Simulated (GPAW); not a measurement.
# MoS3 (model structure): convergence and level of theory in optics, part 2 of 2

Settings are changed, step by step, from a base run on MoS3 (model structure). The cell was made here by substitution or stacking, whether or not such a phase is known. It was built so: All O replaced by S and W replaced by Mo in the Pm-3m structure of WO3. The cell given below was relaxed beforehand with the unnamed code.

GPAW 26.7.0; DFT, PBE, plane-wave PAW (GPAW data sets), scalar-relativistic, RPA, optical limit.

So far. Step 2 (Ground state): There are states at the Fermi level within the smearing, so the occupations stay smeared and the carriers get a Drude term.

## Step 7: ALDA kernel

ALDA on top of RPA lets exchange and correlation respond too.

This step: DFT, PBE, plane-wave PAW (GPAW data sets), scalar-relativistic, linear-response TDDFT with the ALDA kernel, optical limit (GPAW 26.7.0).

Contents of df.py:

```python
from gpaw.response.df import DielectricFunction

df = DielectricFunction('full.gpw', frequencies={'type': 'nonlinear', 'domega0': 0.03, 'omega2': 8},
                        ecut=30,
                        eta=0.05,
                        nbands=36,
                        rate=0.03,
                        txt='df.txt')
for direction in ['x']:
    df.get_dielectric_function(xc='ALDA', direction=direction, filename=f'df_{direction}.csv')
```

Launch:

```bash
$ OMP_NUM_THREADS=1 python df.py
```

Log:

```text
Using integrator: PointIntegrator
NonLinearFrequencyDescriptor(from 0.000 to 78.754 eV, 518 points)
Nonperiodic BCs:  [False False False]
Using integrator: PointIntegrator
NonLinearFrequencyDescriptor(from 0.000 to 78.754 eV, 518 points)
Nonperiodic BCs:  [False False False]
Using integrator: PointIntegrator

Calculating chi0 body with:
    Ground state adapter containing:
    Number of spins: 1
    Number of kpoints: 512
    Number of irreducible kpoints: 35
    Number of completely occupied states: 13
    Number of partially occupied states: 21

[...]
Integral kind: spectral function wings

Calculating drude chi0 with:
    Number of frequency points:518
    Plasma frequency decay rate: 0.03 eV

    Ground state adapter containing:
    Number of spins: 1
    Number of kpoints: 512
    Number of irreducible kpoints: 35
    Number of completely occupied states: 13
    Number of partially occupied states: 21

Symmetries of q_c:
    Direct symmetries (Uq -> q): 48
    Indirect symmetries (TUq -> q): 0
In total 48 allowed symmetries.

35 groups of equivalent kpoints. 93.1640625% reduction.

Integral kind: intraband
Plasma frequency:
[[3.+0.j 0.+0.j 0.+0.j]
 [0.+0.j 3.+0.j 0.+0.j]
 [0.+0.j 0.+0.j 3.+0.j]]
```

Numbers from this step:

```
centre of weight of the strongest loss peak in the window : 6.546 eV
```

The Im ε has structure finer than the step of the table below, so its rows give means over 0.25 eV, whole bins alone (the curve runs from 0.305 to 13.3 eV). Peaks (eV: height): base run 0.683: 23.1, 1.212: 69.2; ALDA kernel 0.683: 23.3, 1.212: 69.7.

The runs together. The Im ε by photon energy; means over each step:

| photon energy (eV) | base run | ALDA kernel |
| --- | --- | --- |
| 0.50 | 10.9 | 11.0 |
| 0.75 | 14.4 | 14.6 |
| 1.00 | 22.0 | 22.6 |
| 1.25 | 50.9 | 51.3 |
| 1.50 | 26.0 | 26.0 |
| 1.75 | 11.0 | 10.9 |
| 2.00 | 4.12 | 4.12 |
| 2.25 | 2.32 | 2.33 |
| 2.50 | 2.10 | 2.13 |
| 2.75 | 3.28 | 3.37 |
| 3.00 | 5.22 | 5.23 |
| 3.25 | 3.21 | 3.21 |
| 3.50 | 4.45 | 4.32 |
| 3.75 | 6.12 | 6.02 |
| 4.00 | 4.85 | 4.84 |
| 4.25 | 7.37 | 7.16 |
| 4.50 | 3.38 | 3.22 |
| 4.75 | 4.14 | 3.99 |
| 5.00 | 3.85 | 3.75 |
| 5.25 | 3.25 | 3.09 |
| 5.50 | 2.11 | 2.06 |
| 5.75 | 3.88 | 3.78 |
| 6.00 | 2.41 | 2.33 |
| 6.25 | 2.33 | 2.29 |
| 6.50 | 0.829 | 0.816 |
| 6.75 | 1.40 | 1.39 |
| 7.00 | 1.16 | 1.14 |
| 7.25 | 1.20 | 1.16 |
| 7.50 | 1.57 | 1.48 |
| 7.75 | 1.28 | 1.21 |
| 8.00 | 1.41 | 1.45 |
| 8.25 | 2.13 | 2.13 |
| 8.50 | 2.44 | 2.49 |
| 8.75 | 2.06 | 2.07 |
| 9.00 | 2.25 | 2.28 |
| 9.25 | 2.73 | 2.91 |
| 9.50 | 2.49 | 2.82 |
| 9.75 | 2.43 | 2.65 |
| 10.00 | 2.11 | 2.32 |
| 10.25 | 1.76 | 2.05 |
| 10.50 | 1.85 | 2.17 |
| 10.75 | 1.82 | 2.29 |
| 11.00 | 1.86 | 2.30 |
| 11.25 | 1.67 | 1.96 |
| 11.50 | 1.58 | 1.75 |
| 11.75 | 1.34 | 1.64 |
| 12.00 | 1.23 | 1.60 |
| 12.25 | 1.00 | 1.40 |
| 12.50 | 0.980 | 1.44 |
| 12.75 | 1.10 | 1.60 |
| 13.00 | 0.996 | 1.39 |

## Step 8: Tetrahedron sum

Another way to do the sum over the zone.

This step: DFT, PBE, plane-wave PAW (GPAW data sets), scalar-relativistic, RPA, optical limit (GPAW 26.7.0).

df.py: that of step 7 with these lines changed.

```diff
@@ -6,2 +6,3 @@
                         nbands=36,
+                        integrationmode='tetrahedron integration',
                         rate=0.03,
@@ -9,2 +10,2 @@
 for direction in ['x']:
-    df.get_dielectric_function(xc='ALDA', direction=direction, filename=f'df_{direction}.csv')
+    df.get_dielectric_function(xc='RPA', direction=direction, filename=f'df_{direction}.csv')
```

Launch:

```bash
$ OMP_NUM_THREADS=1 python df.py
```

Log:

```text
Using integrator: TetrahedronIntegrator
NonLinearFrequencyDescriptor(from 0.000 to 78.754 eV, 518 points)
Nonperiodic BCs:  [False False False]
Using integrator: TetrahedronIntegrator
NonLinearFrequencyDescriptor(from 0.000 to 78.754 eV, 518 points)
Nonperiodic BCs:  [False False False]
Using integrator: TetrahedronIntegrator

Calculating chi0 body with:
    Ground state adapter containing:
    Number of spins: 1
    Number of kpoints: 512
    Number of irreducible kpoints: 35
    Number of completely occupied states: 13
    Number of partially occupied states: 21

[...]
In total 48 allowed symmetries.

35 groups of equivalent kpoints. 93.1640625% reduction.

Calculating drude chi0 with:
    Number of frequency points:518
    Plasma frequency decay rate: 0.03 eV

    Ground state adapter containing:
    Number of spins: 1
    Number of kpoints: 512
    Number of irreducible kpoints: 35
    Number of completely occupied states: 13
    Number of partially occupied states: 21

Symmetries of q_c:
    Direct symmetries (Uq -> q): 48
    Indirect symmetries (TUq -> q): 0
In total 48 allowed symmetries.

35 groups of equivalent kpoints. 93.1640625% reduction.

Plasma frequency:
[[3.98+0.j 0.  +0.j 0.  +0.j]
 [0.  +0.j 3.98+0.j 0.  +0.j]
 [0.  +0.j 0.  +0.j 3.98+0.j]]
```

The tetrahedron sum gives smoother curves; where it departs from the point sum, at least one of the two isn't converged on this mesh.

The Im ε has structure finer than the step of the table below, so its rows give means over 0.5 eV, whole bins alone (the curve runs from 0.305 to 13.3 eV). Peaks (eV: height): base run 0.68: 23.1, 1.21: 69.2; tetrahedron sum 1.25: 51.3.

The runs together. The Im ε by photon energy; means over each step:

| photon energy (eV) | base run | tetrahedron sum |
| --- | --- | --- |
| 1.0 | 28.9 | 25.6 |
| 1.5 | 26.2 | 32.2 |
| 2.0 | 4.90 | 9.20 |
| 2.5 | 2.13 | 3.40 |
| 3.0 | 4.51 | 3.07 |
| 3.5 | 4.45 | 3.51 |
| 4.0 | 6.12 | 5.00 |
| 4.5 | 4.42 | 5.55 |
| 5.0 | 3.88 | 4.69 |
| 5.5 | 2.70 | 3.18 |
| 6.0 | 2.82 | 2.13 |
| 6.5 | 1.23 | 1.75 |
| 7.0 | 1.27 | 1.49 |
| 7.5 | 1.46 | 1.54 |
| 8.0 | 1.45 | 1.92 |
| 8.5 | 2.32 | 2.07 |
| 9.0 | 2.26 | 2.45 |
| 9.5 | 2.57 | 2.46 |
| 10.0 | 2.15 | 2.19 |
| 10.5 | 1.80 | 1.96 |
| 11.0 | 1.80 | 1.81 |
| 11.5 | 1.55 | 1.46 |
| 12.0 | 1.19 | 1.21 |
| 12.5 | 1.00 | 1.04 |
| 13.0 | 1.03 | 1.06 |

## Step 9: Results

What this shows: The carriers' damping of 0.03 eV is typed, not computed; it shapes the response at the lowest energies. The run has no spin polarisation; magnetic order or correlation, untested here, could change the spectrum. The curves end at 13 eV, about where the summed bands run out. In this version of GPAW the matrix elements of the optical limit are incomplete, which can lower ε − 1 by up to a tenth where first-row anions or d states rule, and shift it by more in d metals. GPAW's carrier term has the form −ωp²/(ω + i·rate)², which damps like twice the rate and fails at low energy, so the curves leave the lowest energies out. In the base run the sum runs over mesh points 0.17 Å⁻¹ apart with no interpolation, so peaks are partly noise of the mesh, and the Drude plasma energy, a sum over the Fermi surface, isn't converged.

[Machine, clock and banner lines and Python warnings are left out of the logs.]

[Logs are printed without paths, hosts, clocks, repeated set-up lines and the standing remarks that a program may print on its own settings, such as how far it seeks lower states.]

[Hosts, paths, dates, database ids (printed as entryN), source tags and the programs' standing remarks are cut or masked in the printed files.]
